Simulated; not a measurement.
# Sn_C in MgB2C2 (Pnnm), charge +1

Wanted: the geometry of Sn_C at charge +1 in MgB2C2 (Pnnm), and the states that it brings. We take a cell of 80 host atoms with 1 C taken out and 1 Sn put in.

Method: plane-wave PAW DFT, PBEsol; relaxation and single points of a defect supercell at fixed charge in a uniform background.

## Step 1: Set-up

The cell holds 80 atoms: 16 Mg, 32 B, 31 C and 1 Sn. Cell: a = 8.529 Å, b = 8.529 Å, c = 11.064 Å, α = 90.0°, β = 90.0°, γ = 65.6°. It derives from MgB2C2 (space group Pnnm). Nearest the centre at fractional (0.497, 0.282, 0.625): Sn55 at 0.00 Å, B45 at 1.57 Å, B72 at 1.59 Å, B52 at 1.59 Å, Mg64 at 2.33 Å, Mg44 at 2.33 Å, Mg42 at 2.39 Å, C78 at 2.72 Å. The cell carries charge +1.

Coordinates:

```xyz
80
Lattice="4.6170 7.1710 0.0000 -4.6170 7.1710 0.0000 0.0000 0.0000 11.0636" Properties=species:S:1:pos:R:3 pbc="T T T"
Mg   -2.3085    3.5855    1.3829
Mg    2.3085    3.5855    1.3829
Mg    0.0000    0.0000    0.0000
Mg    0.0000    7.1710    0.0000
B    -0.5350    5.2320    1.3829
B    -0.5350   12.4030    1.3829
B     0.5350    1.9390    1.3829
B     0.5350    9.1100    1.3829
B    -1.7735    8.8175    0.0000
B     2.8435    8.8175    0.0000
B    -2.8435    5.5245    0.0000
B     1.7735    5.5245    0.0000
C    -0.9958    1.5835    1.3829
C    -0.9958    8.7545    1.3829
C     0.9958    5.5875    1.3829
C     0.9958   12.7585    1.3829
C    -1.3128    5.1690    0.0000
C     3.3043    5.1690    0.0000
C    -3.3043    9.1730    0.0000
C     1.3128    9.1730    0.0000
Mg   -2.3085    3.5855    4.1488
Mg    2.3085    3.5855    4.1488
Mg    0.0000    0.0000    2.7659
Mg    0.0000    7.1710    2.7659
B    -0.5350    5.2320    4.1488
B    -0.5350   12.4030    4.1488
B     0.5350    1.9390    4.1488
B     0.5350    9.1100    4.1488
B    -1.7735    8.8175    2.7659
B     2.8435    8.8175    2.7659
B    -2.8435    5.5245    2.7659
B     1.7735    5.5245    2.7659
C    -0.9958    1.5835    4.1488
C    -0.9958    8.7545    4.1488
C     0.9958    5.5875    4.1488
C     0.9958   12.7585    4.1488
C    -1.3128    5.1690    2.7659
C     3.3043    5.1690    2.7659
C    -3.3043    9.1730    2.7659
C     1.3128    9.1730    2.7659
Mg   -2.3085    3.5855    6.9147
Mg    2.3085    3.5855    6.9147
Mg    0.0000    0.0000    5.5318
Mg    0.0000    7.1710    5.5318
B    -0.5350    5.2320    6.9147
B    -0.5350   12.4030    6.9147
B     0.5350    1.9390    6.9147
B     0.5350    9.1100    6.9147
B    -1.7735    8.8175    5.5318
B     2.8435    8.8175    5.5318
B    -2.8435    5.5245    5.5318
B     1.7735    5.5245    5.5318
C    -0.9958    1.5835    6.9147
C    -0.9958    8.7545    6.9147
Sn    0.9958    5.5875    6.9147
C     0.9958   12.7585    6.9147
C    -1.3128    5.1690    5.5318
C     3.3043    5.1690    5.5318
C    -3.3043    9.1730    5.5318
C     1.3128    9.1730    5.5318
Mg   -2.3085    3.5855    9.6806
Mg    2.3085    3.5855    9.6806
Mg    0.0000    0.0000    8.2977
Mg    0.0000    7.1710    8.2977
B    -0.5350    5.2320    9.6806
B    -0.5350   12.4030    9.6806
B     0.5350    1.9390    9.6806
B     0.5350    9.1100    9.6806
B    -1.7735    8.8175    8.2977
B     2.8435    8.8175    8.2977
B    -2.8435    5.5245    8.2977
B     1.7735    5.5245    8.2977
C    -0.9958    1.5835    9.6806
C    -0.9958    8.7545    9.6806
C     0.9958    5.5875    9.6806
C     0.9958   12.7585    9.6806
C    -1.3128    5.1690    8.2977
C     3.3043    5.1690    8.2977
C    -3.3043    9.1730    8.2977
C     1.3128    9.1730    8.2977
```

The host's dielectric constants go in as inputs: (10.49, 6.47, 9.37) for the electrons alone, (15.98, 10.31, 13.23) with the ions, computed on the host (DFPT, PBEsol).

The cell's shortest repeat is 8.5 Å.

The total moment is held at 1 μB.

## Step 2: Relaxing the atoms, PBEsol

The atoms start from small random displacements, which break the site symmetry. Forces are taken at one point at (¼, ¼, ¼). The cell holds 1 electron fewer than the neutral one, with a uniform background that keeps it neutral on the whole. The electron count is odd, so at least one spin is unpaired; this run locks the moment at 1 μB.

Input file qp1_M1.relax/input.yaml:

```yaml
crystal:
  lattice:
    - [4.61704894, 7.17101119, 0.0]
    - [-4.61704894, 7.17101119, 0.0]
    - [0.0, 0.0, 2.76589616]
  atoms:
    - { symbol: Mg, position: [0.0, 0.5, 0.5] }
    - { symbol: Mg, position: [0.5, 0.0, 0.5] }
    - { symbol: Mg, position: [0.0, 0.0, 0.0] }
    - { symbol: Mg, position: [0.5, 0.5, 0.0] }
    - { symbol: B, position: [0.30686491, 0.42274144, 0.5] }
    - { symbol: B, position: [0.80686491, 0.92274144, 0.5] }
    - { symbol: B, position: [0.19313509, 0.07725856, 0.5] }
    - { symbol: B, position: [0.69313509, 0.57725856, 0.5] }
    - { symbol: B, position: [0.42274144, 0.80686491, 0.0] }
    - { symbol: B, position: [0.92274144, 0.30686491, 0.0] }
    - { symbol: B, position: [0.07725856, 0.69313509, 0.0] }
    - { symbol: B, position: [0.57725856, 0.19313509, 0.0] }
    - { symbol: C, position: [0.00257364, 0.21824658, 0.5] }
    - { symbol: C, position: [0.50257364, 0.71824658, 0.5] }
    - { symbol: C, position: [0.49742636, 0.28175342, 0.5] }
    - { symbol: C, position: [0.99742636, 0.78175342, 0.5] }
    - { symbol: C, position: [0.21824658, 0.50257364, 0.0] }
    - { symbol: C, position: [0.71824658, 0.00257364, 0.0] }
    - { symbol: C, position: [0.28175342, 0.99742636, 0.0] }
    - { symbol: C, position: [0.78175342, 0.49742636, 0.0] }
  supercell: [1, 1, 4]
  defects: [{ substitution: { at: 54, symbol: Sn } }]
total_charge: 1
basis:
  ecutwfc: 420
  xc_grid: 2
hamiltonian:
  xc: pbesol
kpoints:
  mp_grid: { grid: [1, 1, 1], shift: [0.25, 0.25, 0.25] }
magnetization:
  spin_polarized: true
  initial_magnetization: 1
  spin_locking: { lock_magnetization: hard }
scf:
  occupations: { method: fixed }
  max_iter: 80
output:
  forces: true
  charged_corrections:
    epsilon: [10.49, 6.47, 9.37]
    static_epsilon: [15.98, 10.31, 13.23]
relax:
  f_tol: 0.02
  max_steps: 80
  random_displacement: { seed: 2796 }
checkpoint:
  write: "../qp1_M1.relax.run"
  compress: false
  write_wavefunctions: true
  write_every: 100000
```

Command:

```sh
dft run input.yaml --threads 2 --pin off --max-ram 3768MiB --backend cpu --events-out ev --progress --plain --runs-dir out
```

Numbers of over 12 decimals in the logs are rounded to 6 here.

The log of the run:

```text
[... repeated set-up lines and file paths are left out, and long positions are rounded to six places ...]
Engine: dft, aarch64-unknown-linux-gnu
Pseudopotentials: kind: paw
Pseudopotential: Mg, paw, valence charge 10, recommended cutoff 420 eV (normal), Mg.paw
Pseudopotential: B, paw, valence charge 3, recommended cutoff 420 eV (normal), B.paw
Pseudopotential: C, paw, valence charge 4, recommended cutoff 420 eV (normal), C.paw
Pseudopotential: Sn, paw, valence charge 14, recommended cutoff 420 eV (normal), Sn.paw
Functional definition: PBEsol
  exchange = pbesol_x
  correlation = pbesol_c
Crystal: 80 atoms, lattice volume = 732.606 Å³
Basis set: ecut = 420 eV, 14317 PW (Γ), exchange–correlation on 120×120×150 points (8 copies of the dense FFT grid, shifted against one another)
Bands: 277, of which v1, the nominal top of the filled ones, is band 197 counted from 1 (196 counted from 0)
Symmetry: 1 space group operations
k-points: 1
Non-local potential: Mg, projectors of the file, l = 0: 3, l = 1: 2, l = 2: 1
Non-local potential: B, projectors of the file, l = 0: 2, l = 1: 2, l = 2: 1
Non-local potential: C, projectors of the file, l = 0: 2, l = 1: 2, l = 2: 1
Non-local potential: Sn, projectors of the file, l = 0: 2, l = 1: 2, l = 2: 2, l = 3: 2
PAW form: soft (Blöchl's): semilocal exchange-correlation on the pseudo side does not see the compensation charge
PAW frozen core: Mg, regenerated for the run's functional, and the local potential with it (the file was generated under x = pbe(κ = 0.804, μ = 0.219515), c = pbe(β = 0.066725))
PAW frozen core: B, regenerated for the run's functional, and the local potential with it (the file was generated under x = pbe(κ = 0.804, μ = 0.219515), c = pbe(β = 0.066725))
PAW frozen core: C, regenerated for the run's functional, and the local potential with it (the file was generated under x = pbe(κ = 0.804, μ = 0.219515), c = pbe(β = 0.066725))
PAW frozen core: Sn, regenerated for the run's functional, and the local potential with it (the file was generated under x = pbe(κ = 0.804, μ = 0.219515), c = pbe(β = 0.066725))
PAW one-centre angular grid: Mg, 110 points (default); XC on 64 Gauss nodes
PAW one-centre angular grid: B, 110 points (default); XC on 64 Gauss nodes
PAW one-centre angular grid: C, 110 points (default); XC on 64 Gauss nodes
PAW one-centre angular grid: Sn, 590 points (default); XC on 64 Gauss nodes
Initial density: superposition of atomic densities (chi_scale 0.1, normalization cell, long waves kept (reshape's long-wave potential 0.16 eV rms))
Starting moments: Σ|m| = 1 μB on 80 of 80 sites
Initial wavefunctions: pseudopotential atomic-orbital guess
Functional: x = pbesol(κ = 0.804, μ = 0.123457), c = pbesol(β = 0.046)
SCF iter   1: F=—  HF=-49104.397759 eV  |F-HF|=—  |Δ(HF+E_count)|=         —  Δρ=5.67e-2 (↑5.64e-2 ↓5.67e-2)  dr2=1.14e2  dr2_m=3.42e-2  M=1.000 μB ∫|m|=1.002 μB  β_m=0.30  ethr=3.10e-3  ⟨swp⟩=5.0  Hψ=1906  notcnv=0  defer=156
preconditioner: auto → Resta (q_TF=auto, 2.459 Å⁻¹)  ε∞=3.7  [insulator: Δε(μ)=0.148 eV  Ē_g=13.353 eV  n_scr=194 (ndim 8)  ℏωp=22.1 eV  f_vac=0.000  ε∞_Penn≈3.7]
spin=Collinear: Resta preconditioning applied to the charge; magnetization (m = ρ↑ − ρ↓) channel mixes plain (no charge-response kernel on spin).
SCF iter   2: F=—  HF=-49082.254506 eV  |F-HF|=—  |Δ(HF+E_count)|=    2.21e1  Δρ=3.66e-2 (↑3.66e-2 ↓3.60e-2)  dr2=4.65e1  dr2_m=1.66e-2  M=1.000 μB ∫|m|=1.015 μB  β_m=0.55  ethr=3.10e-3  ⟨swp⟩=3.0  Hψ=838  notcnv=0  defer=154
SCF iter   3: F=—  HF=-49066.260529 eV  |F-HF|=—  |Δ(HF+E_count)|=    1.60e1  Δρ=8.18e-3 (↑7.22e-3 ↓8.18e-3)  dr2=3.04e0  dr2_m=8.92e-3  M=1.000 μB ∫|m|=1.085 μB  β_m=0.60  ethr=3.10e-3  ⟨swp⟩=4.0  Hψ=712  notcnv=0  defer=155
SCF iter   4: F=—  HF=-49065.594913 eV  |F-HF|=—  |Δ(HF+E_count)|=   6.66e-1  Δρ=2.75e-3 (↑2.62e-3 ↓2.75e-3)  dr2=3.95e-1  dr2_m=1.75e-3  M=1.000 μB ∫|m|=1.090 μB  β_m=0.64  ethr=7.73e-4  ⟨swp⟩=3.0  Hψ=739  notcnv=0  defer=157
SCF iter   5: F=—  HF=-49065.541614 eV  |F-HF|=—  |Δ(HF+E_count)|=   5.33e-2  Δρ=1.11e-3 (↑1.11e-3 ↓1.11e-3)  dr2=5.58e-2  dr2_m=2.38e-4  M=1.000 μB ∫|m|=1.082 μB  β_m=0.76  ethr=1.01e-4  ⟨swp⟩=3.5  Hψ=583  notcnv=0  defer=157
SCF iter   6: F=—  HF=-49065.544802 eV  |F-HF|=—  |Δ(HF+E_count)|=   3.19e-3  Δρ=4.31e-4 (↑4.05e-4 ↓4.31e-4)  dr2=1.13e-2  dr2_m=1.41e-5  M=1.000 μB ∫|m|=1.083 μB  β_m=0.75  ethr=1.42e-5  ⟨swp⟩=3.5  Hψ=675  notcnv=0  defer=157
SCF iter   7: F=—  HF=-49065.545385 eV  |F-HF|=—  |Δ(HF+E_count)|=   5.83e-4  Δρ=1.50e-4 (↑1.44e-4 ↓1.50e-4)  dr2=8.03e-4  dr2_m=1.31e-6  M=1.000 μB ∫|m|=1.085 μB  β_m=0.85  ethr=2.88e-6  ⟨swp⟩=3.0  Hψ=656  notcnv=0  defer=157
SCF iter   8: F=—  HF=-49065.545764 eV  |F-HF|=—  |Δ(HF+E_count)|=   3.79e-4  Δρ=5.87e-5 (↑5.11e-5 ↓5.87e-5)  dr2=2.73e-4  dr2_m=6.08e-7  M=1.000 μB ∫|m|=1.085 μB  β_m=0.77  ethr=2.04e-7  ⟨swp⟩=2.0  Hψ=733  notcnv=0  defer=153
SCF iter   9: F=—  HF=-49065.545758 eV  |F-HF|=—  |Δ(HF+E_count)|=   6.47e-6  Δρ=1.71e-5 (↑1.65e-5 ↓1.71e-5)  dr2=1.73e-5  dr2_m=6.68e-8  M=1.000 μB ∫|m|=1.085 μB  β_m=0.76  ethr=6.94e-8  ⟨swp⟩=3.0  Hψ=585  notcnv=0  defer=155
SCF iter  10: F=-49065.545761 eV  HF=-49065.545761 eV  |F-HF|=8.35e-9  |Δ(HF+E_count)|=   2.98e-6  Δρ=6.07e-6 (↑5.91e-6 ↓6.07e-6)  dr2=1.33e-6  dr2_m=9.97e-9  M=1.000 μB ∫|m|=1.085 μB  ethr=2.54e-9  ⟨swp⟩=4.5  Hψ=1383  notcnv=0
SCF 1 converged in 10 iterations: F = -49065.545761 eV  dr2 = 1.33e-6
  greatest PAW one-centre occupation: 1.000 electrons in one spin orbital (limit 2), on the Mg atom at site 63 (counted from 0), in its partial waves of l = 0
relax step   1: F+E_penalty+E_count = -49065.54576080 eV  Δ(F+E_penalty+E_count) = +0.000e0 eV  max|allowed force component| = 2.963e1 eV/Å  Δτ_max = 0.0000 Å  (10 SCF iters, dr2 threshold 1.00e-5 eV, accepted)
[... the SCF cycles and remarks between the steps are left out from here to the last step ...]
relax step   2: F+E_penalty+E_count = -49079.86480507 eV  Δ(F+E_penalty+E_count) = -1.432e1 eV  max|allowed force component| = 1.150e1 eV/Å  Δτ_max = 0.1949 Å  (6 SCF iters, dr2 threshold 1.00e-4 eV, accepted)
relax step   3: F+E_penalty+E_count = -49086.54872129 eV  Δ(F+E_penalty+E_count) = -6.684e0 eV  max|allowed force component| = 2.547e0 eV/Å  Δτ_max = 0.1938 Å  (7 SCF iters, dr2 threshold 1.00e-4 eV, accepted)
relax step   4: F+E_penalty+E_count = -49087.19299169 eV  Δ(F+E_penalty+E_count) = -6.443e-1 eV  max|allowed force component| = 1.095e0 eV/Å  Δτ_max = 0.2000 Å  (6 SCF iters, dr2 threshold 1.00e-4 eV, accepted)
relax step   5: F+E_penalty+E_count = -49087.52623623 eV  Δ(F+E_penalty+E_count) = -3.332e-1 eV  max|allowed force component| = 1.051e0 eV/Å  Δτ_max = 0.2000 Å  (6 SCF iters, dr2 threshold 7.49e-5 eV, accepted)
relax step   6: F+E_penalty+E_count = -49087.83516453 eV  Δ(F+E_penalty+E_count) = -3.089e-1 eV  max|allowed force component| = 7.933e-1 eV/Å  Δτ_max = 0.1943 Å  (6 SCF iters, dr2 threshold 1.00e-4 eV, accepted)
relax step   7: F+E_penalty+E_count = -49088.17279219 eV  Δ(F+E_penalty+E_count) = -3.376e-1 eV  max|allowed force component| = 7.029e-1 eV/Å  Δτ_max = 0.1950 Å  (7 SCF iters, dr2 threshold 1.00e-4 eV, accepted)
relax step   8: F+E_penalty+E_count = -49088.52592687 eV  Δ(F+E_penalty+E_count) = -3.531e-1 eV  max|allowed force component| = 5.773e-1 eV/Å  Δτ_max = 0.1953 Å  (7 SCF iters, dr2 threshold 1.00e-4 eV, accepted)
relax step   9: F+E_penalty+E_count = -49088.63117346 eV  Δ(F+E_penalty+E_count) = -1.052e-1 eV  max|allowed force component| = 6.288e-1 eV/Å  Δτ_max = 0.1834 Å  (6 SCF iters, dr2 threshold 1.00e-4 eV, accepted)
relax step  10: F+E_penalty+E_count = -49088.71533656 eV  Δ(F+E_penalty+E_count) = -8.416e-2 eV  max|allowed force component| = 2.514e-1 eV/Å  Δτ_max = 0.0598 Å  (5 SCF iters, dr2 threshold 1.00e-4 eV, accepted)
relax step  11: F+E_penalty+E_count = -49088.69880499 eV  Δ(F+E_penalty+E_count) = +1.653e-2 eV  max|allowed force component| = 3.144e-1 eV/Å  Δτ_max = 0.2000 Å  (7 SCF iters, dr2 threshold 1.01e-5 eV, rejected (line search))
relax step  12: F+E_penalty+E_count = -49088.75722363 eV  Δ(F+E_penalty+E_count) = -4.189e-2 eV  max|allowed force component| = 8.194e-2 eV/Å  Δτ_max = 0.0980 Å  (9 SCF iters, accepted)
relax step  13: F+E_penalty+E_count = -49088.75891589 eV  Δ(F+E_penalty+E_count) = -1.692e-3 eV  max|allowed force component| = 6.860e-2 eV/Å  Δτ_max = 0.0254 Å  (7 SCF iters, dr2 threshold 7.13e-7 eV, accepted)
relax step  14: F+E_penalty+E_count = -49088.75970275 eV  Δ(F+E_penalty+E_count) = -7.869e-4 eV  max|allowed force component| = 1.539e-2 eV/Å  Δτ_max = 0.0085 Å  (5 SCF iters, dr2 threshold 5.00e-7 eV, accepted)
iter 1 solved again at ethr=4.00e-11 eV; its pass at ethr=3.10e-3 eV (dr2=1.57e-7 eV) is discarded
SCF iter   1: F=—  HF=-49088.759703 eV  |F-HF|=—  |Δ(HF+E_count)|=         —  Δρ=1.90e-6 (↑1.76e-6 ↓1.90e-6)  dr2=1.57e-7  dr2_m=1.18e-9  M=1.000 μB ∫|m|=1.086 μB  β_m=0.30  ethr=4.00e-11  ⟨swp⟩=1.0  Hψ=1258  notcnv=0  defer=144
iter 2 did not close the SCF: its close was put off for a magnetic moment that had not settled (scf_convergence_deferred on its scf_iter line)
SCF iter   2: F=-49088.759703 eV  HF=-49088.759703 eV  |F-HF|=3.51e-9  |Δ(HF+E_count)|=  9.09e-10  Δρ=1.32e-6 (↑1.31e-6 ↓1.32e-6)  dr2=5.86e-8  dr2_m=4.63e-10  M=1.000 μB ∫|m|=1.086 μB  β_m=0.55  ethr=2.54e-11  ⟨swp⟩=2.0  Hψ=1140  notcnv=0
SCF iter   3: F=-49088.759703 eV  HF=-49088.759703 eV  |F-HF|=9.17e-10  |Δ(HF+E_count)|=   1.16e-8  Δρ=5.59e-7 (↑5.40e-7 ↓5.59e-7)  dr2=1.24e-8  dr2_m=8.50e-11  M=1.000 μB ∫|m|=1.086 μB  ethr=1.49e-11  ⟨swp⟩=2.0  Hψ=1255  notcnv=0
SCF 15 converged in 3 iterations: F = -49088.759703 eV  dr2 = 1.24e-8
relax step  15: F+E_penalty+E_count = -49088.75970281 eV  Δ(F+E_penalty+E_count) = -6.695e-8 eV  max|allowed force component| = 1.542e-2 eV/Å  Δτ_max = 0.0000 Å  (3 SCF iters, accepted)
NSCF: frozen V_eff on 1 k-points
the band table was solved once a step of the walk had ended and its energy, with any forces and stress, was formed, with the checks that follow a solve (2547 applications of the Hamiltonian). They found nothing against the state; [...]
SCF converged after 3 iterations
Magnetization: 1.0000 μB (197.0000 up, 196.0000 down)
Absolute magnetization: 1.0894 μB (∫|ρ↑−ρ↓|, with the PAW one-centre terms)
Spin contamination: 0.0020 ħ² per cell (⟨S²⟩ above its minimum at these occupations)
Per-site moments (μB) at R_I (Å): [(0.000888793, 0.957801), (0.00115372, 0.957730), (0.00057024, 0.955887), [... 77 left out ...]
Free energy (F): -49088.759703 eV
Harris-Foulkes:  -49088.759703 eV  (|F-HF|=9.17e-10)
Internal energy: -49088.759703 eV  (E = F + TS)
E sigma→0 (E₀):  -49088.759703 eV
Fermi energy:    8.728641 (↑ 8.728641, ↓ 8.553862) eV
--- Per-component energies (eV) ---
  E_band       = -4825.311749
  E_kinetic    = 5795.449389
  E_local      = -30402.661458  (includes V_loc(G=0)·N_el)
  E_nonlocal   = 2715.679041
  E_hartree    = 10953.037669
  E_xc         = -3364.320608
  E_vxc        = -3782.284240  (∫ρ·V_xc dr)
  E_paw        = -13924.394993  (= ΣΔE_a)
  E_vpaw       = -1057.570359  (= ΣTr[D̂ρ^β])
  E_aug_tail   = 0.000116  (compensation charges beyond the density's cutoff)
  E_ewald      = -20863.900360
  E_core_change = 2.351502  (= ΣΔE_core)
  E_smearing   = -0.000000  (= −TS)
  E_closure    = -0.000000  (closes the sum)
  E_deformation_potential = 17.035987  (in the stress; not in F)
  Σ components = -49088.759703   (vs F -49088.759703, Δ=0.00e0)
--- Forces (eV/Å), atoms counted from 1 ---
  atom   1  Mg    -0.00224820    -0.00092090     0.00043109
  atom   2  Mg     0.00295530    -0.00103157    -0.00085521
  [... 39 atoms left out ...]
  atom  42  Mg     0.00249859    -0.00150319     0.00108548
  [... 1 atom left out ...]
  atom  44  Mg     0.01541897    -0.00083880     0.00351129
  atom  45  B     -0.00332257    -0.00392538    -0.00190255
  [... 6 atoms left out ...]
  atom  52  B     -0.00932179    -0.00257498    -0.00507271
  [... 2 atoms left out ...]
  atom  55  Sn    -0.01060694     0.01407903     0.00134686
  [... 1 atom left out ...]
  atom  57  C     -0.00017253     0.00296458    -0.00283690
  [... 6 atoms left out ...]
  atom  64  Mg     0.00566095    -0.00250887    -0.00906898
  [... 7 atoms left out ...]
  atom  72  B     -0.00810184    -0.00055925     0.00043656
  [... 4 atoms left out ...]
  atom  77  C      0.00206164     0.00228692     0.00436313
  atom  78  C      0.00659294    -0.00197026    -0.00074327
  [... 2 atoms left out ...]
  max |Σ_I F_I| component: 1.83e-5 eV/Å
--- Charged-cell corrections in eV (Makov–Payne, q = +1.000 e, ε = [15.980, 10.310, 13.230]) ---
  F (periodic)     = -49088.759703  (uncorrected; the corrections below are reported, never added to it)
  E_corr1          = +0.170678  (monopole, q²α_M/2ε̄L, of the cell on which ε is isotropic)
  F Makov-Payne    = -49088.589025  (F + E_corr1; no measured alignment; for a localised charge, not one spread in a band: unchecked)
  no potential alignment in this run, which stands beside a crystal: run the host's input off dft write-host-input, and read the two finished runs by dft place-levels (neither reads a slab, a wire or a sheet, whose cell leaves a vacuum)
--- Band table (eV) ---
  k-point 0 ↑: bands = ["-66.5157", "-66.4907", "-66.4782", "-66.4723", [... 269 left out ...] "17.5818", "17.6122", "17.6952", "17.7477"]
  k-point 0 ↓: bands = ["-66.5154", "-66.4902", "-66.4768", "-66.4719", [... 269 left out ...] "17.5973", "17.6272", "17.7167", "17.7675"]
--- Relaxed structure (15 steps of the walk, 14 accepted, 0 SCFs on fresh bases) ---
  F+E_penalty+E_count = -49088.75970281 eV   max|allowed force component| = 1.542e-2 eV/Å
  atoms:
    - { symbol: Mg, position: [-0.000293, 0.493587, 0.124454] }
    - { symbol: Mg, position: [0.500794, -0.007788, 0.124836] }
    [... 39 atoms left out ...]
    - { symbol: Mg, position: [0.484481, 0.037534, 0.624871] }
    [... 1 atom left out ...]
    - { symbol: Mg, position: [0.419738, 0.576689, 0.493037] }
    - { symbol: B, position: [0.309615, 0.407906, 0.623977] }
    [... 6 atoms left out ...]
    - { symbol: B, position: [0.608971, 0.167976, 0.475196] }
    [... 2 atoms left out ...]
    - { symbol: Sn, position: [0.626381, 0.318717, 0.627657] }
    [... 1 atom left out ...]
    - { symbol: C, position: [0.220646, 0.483504, 0.498796] }
    [... 6 atoms left out ...]
    - { symbol: Mg, position: [0.411336, 0.582738, 0.755269] }
    [... 7 atoms left out ...]
    - { symbol: B, position: [0.614984, 0.164982, 0.777238] }
    [... 4 atoms left out ...]
    - { symbol: C, position: [0.219854, 0.481155, 0.750092] }
    - { symbol: C, position: [0.727043, -0.023504, 0.751601] }
    [... 2 atoms left out ...]
```

Elapsed: 8.7 min, on 2 threads of Arm Neoverse V1, shared host; peak memory 2.4 GiB; 17 min of CPU time.

(Continued in part 2 of 3.)

[Logs are printed without paths, hosts, clocks, repeated set-up lines and the standing remarks that a program may print on its own settings, such as how far it seeks lower states.]

[Hosts, paths, dates, database ids (printed as entryN), source tags and the programs' standing remarks are cut or masked in the printed files.]

[A defect's name tells the site on which it was built; relaxed atoms can leave that site.]

[For some hosts the program warned that the k-mesh of the response run may be too coarse for force constants and the static dielectric constant; such warnings are not shown here.]
